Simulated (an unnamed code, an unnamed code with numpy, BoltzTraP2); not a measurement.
**CuI (Marshite): gap and masses at several levels of theory**

Wanted: gap, extrema and masses of CuI (Marshite) under several levels of theory at one cell.

Calculated with the unnamed code; DFT LDA, scalar-relativistic, plane waves, PAW, in the first sound run; inputs show where later runs differ.

Report form: the programs' logs are mostly left out.

The database entry behind the starting cell differs from later determinations by our own check (about 0.15 % long (mineral sample)), so it need not match the best structure at ambient conditions.

## 1. Set-up

It takes space group F-43m (No. 216, cubic). The conventional cell has a = 6.063 Å, b = 6.063 Å, c = 6.063 Å, α = 90.00°, β = 90.00°, γ = 90.00°. Nearest to Cu lie 4 I at 2.63 Å. Nearest to I lie 4 Cu at 2.63 Å. Farther neighbours and most contacts between anions are not listed.

## 2. The cell as tabulated

The cell keeps its given size, so that the results do not carry the functional's error in volume. Symmetry or small forces leave the ions in place.

input.yaml

```yaml
crystal:
  lattice:
    - [0.0, 3.0315, 3.0315]
    - [3.0315, 0.0, 3.0315]
    - [3.0315, 3.0315, 0.0]
  atoms:
    - { symbol: Cu, position: [0.75, 0.75, 0.75] }
    - { symbol: I, position: [0.0, 0.0, 0.0] }
kpoints:
  mp_grid: { grid: [8, 8, 8] }
hamiltonian:
  xc: lda
scf:
  occupations: { method: gaussian, width: 0.02 }
output:
  forces: true
  stress: true
  eigenvalues: true
  populations: true
  write_density: true
  write_potential: true
  elf: true
  volumetric_format: npy
```

Command:

```bash
$ dft run input.yaml --threads 4 --pin off --max-ram 9216MiB --backend cpu --events-out ev --progress --plain --runs-dir out
```

The job ended after 1.2 s (4 threads of Arm Neoverse V2, shared host; peak memory 0.37 GiB; 4.2 s of CPU time).

This step gave:

| Item | Value |
| --- | --- |
| free energy | -13911.7172 eV |
| pressure | -4.424 GPa |
| energy per atom | -6955.8586 eV |
| volume per atom | 27.86 Å³ |
| VBM k | 0, 0, 0 |
| CBM k | 0, 0, 0 |
| gap on the ground-state mesh | 0.9378 eV |
| direct gap on the ground-state mesh | 0.9378 eV |

At this level the gap is 0.94 eV on the k-mesh of the self-consistent run, which can miss the band edges.

## 3. Effective masses

The curvature is taken from levels at small steps around each extremum, in 13 directions and at two step lengths.

input.yaml, the sections that differ from step 2:

```yaml
scf:
  occupations: { method: gaussian, width: 0.01 }
  n_extra_bands: 8
output:
  eigenvalues: true
  eigenstates:
    kpoints:
      - [0.0, 0.0, 0.0]
      - [0.0, 0.003859826, 0.003859826]
      - [0.003859826, 0.0, 0.003859826]
      - [0.003859826, 0.003859826, 0.0]
      - [0.002729309, 0.002729309, 0.005458618]
      - [-0.002729309, 0.002729309, 0.0]
      - [0.002729309, 0.005458618, 0.002729309]
      - [-0.002729309, 0.0, 0.002729309]
      [... 98 more points cut here ...]
checkpoint:
  read: start.run
  write: ck
  compress: false
  write_wavefunctions: false
  write_every: 100000
# crystal, kpoints, hamiltonian: as in step 2
```

Run time: 3.7 s. Hardware: 4 threads; peak memory 0.36 GiB.

This step gave:

```
gap                                 : 0.9379 eV
gap on the ground-state mesh        : 0.9379 eV
direct gap on the ground-state mesh : 0.9379 eV
least direct gap at the extrema     : 0.9379 eV
```

Principal masses from central differences at 0.008 and 0.03 1/Å; none where several bands meet, where no mass tensor could be fitted or where the gap at the point is too small for a parabola. Band extrema:

| band | point | k1 | k2 | k3 | valleys in the zone | degeneracy | E - E_VBM (eV) | direct gap there (eV) | m1 (m_e) | m2 (m_e) | m3 (m_e) | DOS mass of one valley (m_e) | conductivity mass (m_e) | non-parabolicity (1/eV) |
| --- | --- | --- | --- | --- | --- | --- | --- | --- | --- | --- | --- | --- | --- | --- |
| conduction | Γ | 0 | 0 | 0 | 1 | 1 | 0.9379 | 0.9379 | 0.13 | 0.13 | 0.13 | 0.13 | 0.13 | - |
| valence | Γ | 0 | 0 | 0 | 1 | 3 | 0 | 0.9379 | - | - | - | - | - | - |

The refined gap is 0.938 eV, within a few meV of the value on the ground-state mesh. The valence top is threefold here, which spin–orbit coupling would split.

## 4. Ground state, PBE

This step: DFT PBE, scalar-relativistic, plane waves, PAW (unnamed code).

input.yaml, the sections that differ from step 3:

```yaml
hamiltonian:
  xc: pbe
scf:
  occupations: { method: gaussian, width: 0.01 }
output:
  forces: true
  stress: true
  eigenvalues: true
  populations: true
# crystal, kpoints: as in step 3
# checkpoint: removed
```

The job ended after 1.6 s (4 threads; peak memory 0.37 GiB).

This step gave:

- free energy: -14138.3659 eV
- pressure: 0.3146 GPa
- energy per atom: -7069.1829 eV
- gap on the ground-state mesh: 1.121 eV
- direct gap on the ground-state mesh: 1.121 eV

Between step 2 and this run (PBE and smearing width 0.01 eV) the value for the gap on the ground-state mesh moves from 0.938 eV to 1.12 eV.

## 5. Effective masses, PBE

The geometry of step 3 again, with the functional changed.

input.yaml, the sections that differ from step 4:

```yaml
scf:
  occupations: { method: gaussian, width: 0.01 }
  n_extra_bands: 8
output:
  eigenvalues: true
  eigenstates:
    kpoints:
      - [0.0, 0.0, 0.0]
      - [0.0, 0.003859826, 0.003859826]
      - [0.003859826, 0.0, 0.003859826]
      - [0.003859826, 0.003859826, 0.0]
      - [0.002729309, 0.002729309, 0.005458618]
      - [-0.002729309, 0.002729309, 0.0]
      - [0.002729309, 0.005458618, 0.002729309]
      - [-0.002729309, 0.0, 0.002729309]
      [... 98 more points cut here ...]
checkpoint:
  read: start.run
  write: ck
  compress: false
  write_wavefunctions: false
  write_every: 100000
# crystal, kpoints, hamiltonian: as in step 4
```

Total energies of two functionals don't compare.

It took 3.6 s on 4 threads; peak memory 0.36 GiB.

Numbers from this step:

| Property | Result |
| --- | --- |
| gap | 1.121 eV |
| least direct gap at the extrema | 1.121 eV |

Principal masses from central differences at 0.008 and 0.03 1/Å; none where several bands meet, where no mass tensor could be fitted or where the gap at the point is too small for a parabola. Band extrema:

| band | point | k1 | k2 | k3 | valleys in the zone | degeneracy | E - E_VBM (eV) | direct gap there (eV) | m1 (m_e) | m2 (m_e) | m3 (m_e) | DOS mass of one valley (m_e) | conductivity mass (m_e) | non-parabolicity (1/eV) |
| --- | --- | --- | --- | --- | --- | --- | --- | --- | --- | --- | --- | --- | --- | --- |
| conduction | Γ | 0 | 0 | 0 | 1 | 1 | 1.121 | 1.121 | 0.15 | 0.15 | 0.15 | 0.15 | 0.15 | - |
| valence | Γ | 0 | 0 | 0 | 1 | 3 | 0 | 1.121 | - | - | - | - | - | - |

The gap goes from 0.94 eV at the first level to 1.12 eV.

## 6. Self-consistent run, PBEsol

The same cell under PBEsol, so that only the level of theory changes.

This step: DFT PBEsol, scalar-relativistic, plane waves, PAW (unnamed code).

input.yaml, the sections that differ from step 5:

```yaml
hamiltonian:
  xc: pbesol
scf:
  occupations: { method: gaussian, width: 0.01 }
output:
  forces: true
  stress: true
  eigenvalues: true
  populations: true
# crystal, kpoints: as in step 5
# checkpoint: removed
```

It took 1.2 s on 4 threads; peak memory 0.37 GiB; 3.9 s of CPU time.

This step gave:

```yaml
free_energy: -14021.2605 eV
pressure: -2.596 GPa
energy_per_atom: -7010.6303 eV
gap_on_the_ground_state_mesh: 1.007 eV
direct_gap_on_the_ground_state_mesh: 1.007 eV
```

Against step 4 (now PBEsol), the gap on the ground-state mesh goes from 1.12 to 1.01 eV.

## 7. Curvature at the band edges, PBEsol

The geometry of step 5 again, with the functional changed.

input.yaml, the sections that differ from step 6:

```yaml
scf:
  occupations: { method: gaussian, width: 0.01 }
  n_extra_bands: 8
output:
  eigenvalues: true
  eigenstates:
    kpoints:
      - [0.0, 0.0, 0.0]
      - [0.0, 0.003859826, 0.003859826]
      - [0.003859826, 0.0, 0.003859826]
      - [0.003859826, 0.003859826, 0.0]
      - [0.002729309, 0.002729309, 0.005458618]
      - [-0.002729309, 0.002729309, 0.0]
      - [0.002729309, 0.005458618, 0.002729309]
      - [-0.002729309, 0.0, 0.002729309]
      [... 98 more points cut here ...]
checkpoint:
  read: start.run
  write: ck
  compress: false
  write_wavefunctions: false
  write_every: 100000
# crystal, kpoints, hamiltonian: as in step 6
```

Elapsed: 3.6 s, on 4 threads; peak memory 0.36 GiB.

Numbers from this step:

```
gap                             : 1.007 eV
least direct gap at the extrema : 1.007 eV
```

Principal masses from central differences at 0.008 and 0.03 1/Å; none where several bands meet, where no mass tensor could be fitted or where the gap at the point is too small for a parabola. Band extrema:

| band | point | k1 | k2 | k3 | valleys in the zone | degeneracy | E - E_VBM (eV) | direct gap there (eV) | m1 (m_e) | m2 (m_e) | m3 (m_e) | DOS mass of one valley (m_e) | conductivity mass (m_e) | non-parabolicity (1/eV) |
| --- | --- | --- | --- | --- | --- | --- | --- | --- | --- | --- | --- | --- | --- | --- |
| conduction | Γ | 0 | 0 | 0 | 1 | 1 | 1.007 | 1.007 | 0.138 | 0.138 | 0.138 | 0.138 | 0.138 | - |
| valence | Γ | 0 | 0 | 0 | 1 | 3 | 0 | 1.007 | - | - | - | - | - | - |

The gap goes from 0.94 eV at the first level to 1.01 eV.

## 8. Self-consistent run, r2SCAN

The same cell under r2SCAN, with the cutoff that its files recommend.

This step: DFT r2SCAN, scalar-relativistic, plane waves, PAW (unnamed code).

input.yaml, the sections that differ from step 7:

```yaml
hamiltonian:
  xc: r2scan
scf:
  occupations: { method: gaussian, width: 0.01 }
output:
  forces: true
  stress: true
  eigenvalues: true
  populations: true
# crystal, kpoints: as in step 7
# checkpoint: removed
```

It took 3.1 s on 4 threads; peak memory 0.51 GiB; 12 s of CPU time.

This step gave:

- free energy: -14159.6429 eV
- pressure: -0.8287 GPa
- energy per atom: -7079.8215 eV
- gap on the ground-state mesh: 1.611 eV
- direct gap on the ground-state mesh: 1.611 eV

Against step 6 (now r2SCAN and cutoff 500 eV), the gap on the ground-state mesh goes from 1.01 to 1.61 eV and the pressure goes from -2.60 GPa to -0.829 GPa. The first move goes the expected way: in the generalised Kohn-Sham scheme the meta-GGA's τ-dependent potential widens gaps.

## 9. Curvature at the band edges, r2SCAN

input.yaml, the sections that differ from step 8:

```yaml
scf:
  occupations: { method: gaussian, width: 0.01 }
  n_extra_bands: 8
output:
  eigenvalues: true
  eigenstates:
    kpoints:
      - [0.0, 0.0, 0.0]
      - [0.0, 0.003859826, 0.003859826]
      - [0.003859826, 0.0, 0.003859826]
      - [0.003859826, 0.003859826, 0.0]
      - [0.002729309, 0.002729309, 0.005458618]
      - [-0.002729309, 0.002729309, 0.0]
      - [0.002729309, 0.005458618, 0.002729309]
      - [-0.002729309, 0.0, 0.002729309]
      [... 151 more points cut here ...]
checkpoint:
  read: start.run
  write: ck
  compress: false
  write_wavefunctions: false
  write_every: 100000
# crystal, kpoints, hamiltonian: as in step 8
```

Wall time 10 s (4 threads); peak memory 0.5 GiB; 38 s of CPU time.

This step gave:

| Property | Result |
| --- | --- |
| gap | 1.611 eV |
| least direct gap at the extrema | 1.611 eV |

Principal masses from central differences at 0.008 and 0.03 1/Å; none where several bands meet, where no mass tensor could be fitted or where the gap at the point is too small for a parabola. Band extrema:

| band | point | k1 | k2 | k3 | valleys in the zone | degeneracy | E - E_VBM (eV) | direct gap there (eV) | m1 (m_e) | m2 (m_e) | m3 (m_e) | DOS mass of one valley (m_e) | conductivity mass (m_e) | non-parabolicity (1/eV) |
| --- | --- | --- | --- | --- | --- | --- | --- | --- | --- | --- | --- | --- | --- | --- |
| conduction | Γ | 0 | 0 | 0 | 1 | 1 | 1.611 | 1.611 | 0.182 | 0.182 | 0.182 | 0.182 | 0.182 | - |
| conduction | L | 0 | 0 | -0.5 | 4 | 1 | 2.548 | 3.259 | 0.23 | 0.23 | 2.7 | 0.523 | 0.331 | - |
| valence | Γ | 0 | 0 | 0 | 1 | 3 | 0 | 1.611 | - | - | - | - | - | - |

The gap goes from 0.94 eV at the first level to 1.61 eV.

## 10. The levels side by side

This step: a comparison of the levels above (unnamed code with numpy post-processing).

Conductivity masses. Electrons: from the curvature at the edge. Holes: thermal values at 300 K, over all valleys and branches. CPU times add up the ground-state, band and mass runs of each level on shared hosts; where the first level's ground state is a relaxation, they do not compare like with like.

| level | gap (eV) | VBM | CBM | electron conductivity mass (mₑ) | hole conductivity mass (mₑ) | CPU (s) |
| --- | --- | --- | --- | --- | --- | --- |
| LDA, PAW | 0.938 | Γ | Γ | 0.13 | 0.816 | 43 |
| PBE, PAW | 1.121 | Γ | Γ | 0.15 | 0.852 | 37 |
| PBEsol, PAW | 1.007 | Γ | Γ | 0.138 | 0.838 | 37 |
| r2SCAN, PAW | 1.611 | Γ | Γ | 0.182 | 0.887 | 81 |

## 11. Results

| Item | Value |
| --- | --- |
| LDA, PAW | gap 0.94 eV, Γ to Γ, electron conductivity mass 0.13 mₑ |
| PBE, PAW | gap 1.12 eV, Γ to Γ, electron conductivity mass 0.15 mₑ |
| PBEsol, PAW | gap 1.01 eV, Γ to Γ, electron conductivity mass 0.138 mₑ |
| r2SCAN, PAW | gap 1.61 eV, Γ to Γ, electron conductivity mass 0.182 mₑ |

In words: The electron mass follows the gap, from 0.13 to 0.18 mₑ, so it needs a level that gets the gap right. At the common cell the levels leave pressures from -4.4 to 0.3 GPa; each relaxed on its own would give another gap. Every level here is semilocal, and such functionals tend to give gaps that are too small, so their spread is no measure of the error. All levels share one cell, so the differences come from the level of theory, with the cutoffs and files that go with it.

[Launcher and loader lines and one remark on files are left out of these logs.]

[Logs are printed without paths, hosts, clocks, repeated set-up lines and the standing remarks that a program may print on its own settings, such as how far it seeks lower states.]

[Hosts, paths, dates, database ids (printed as entryN), source tags and the programs' standing remarks are cut or masked in the printed files.]
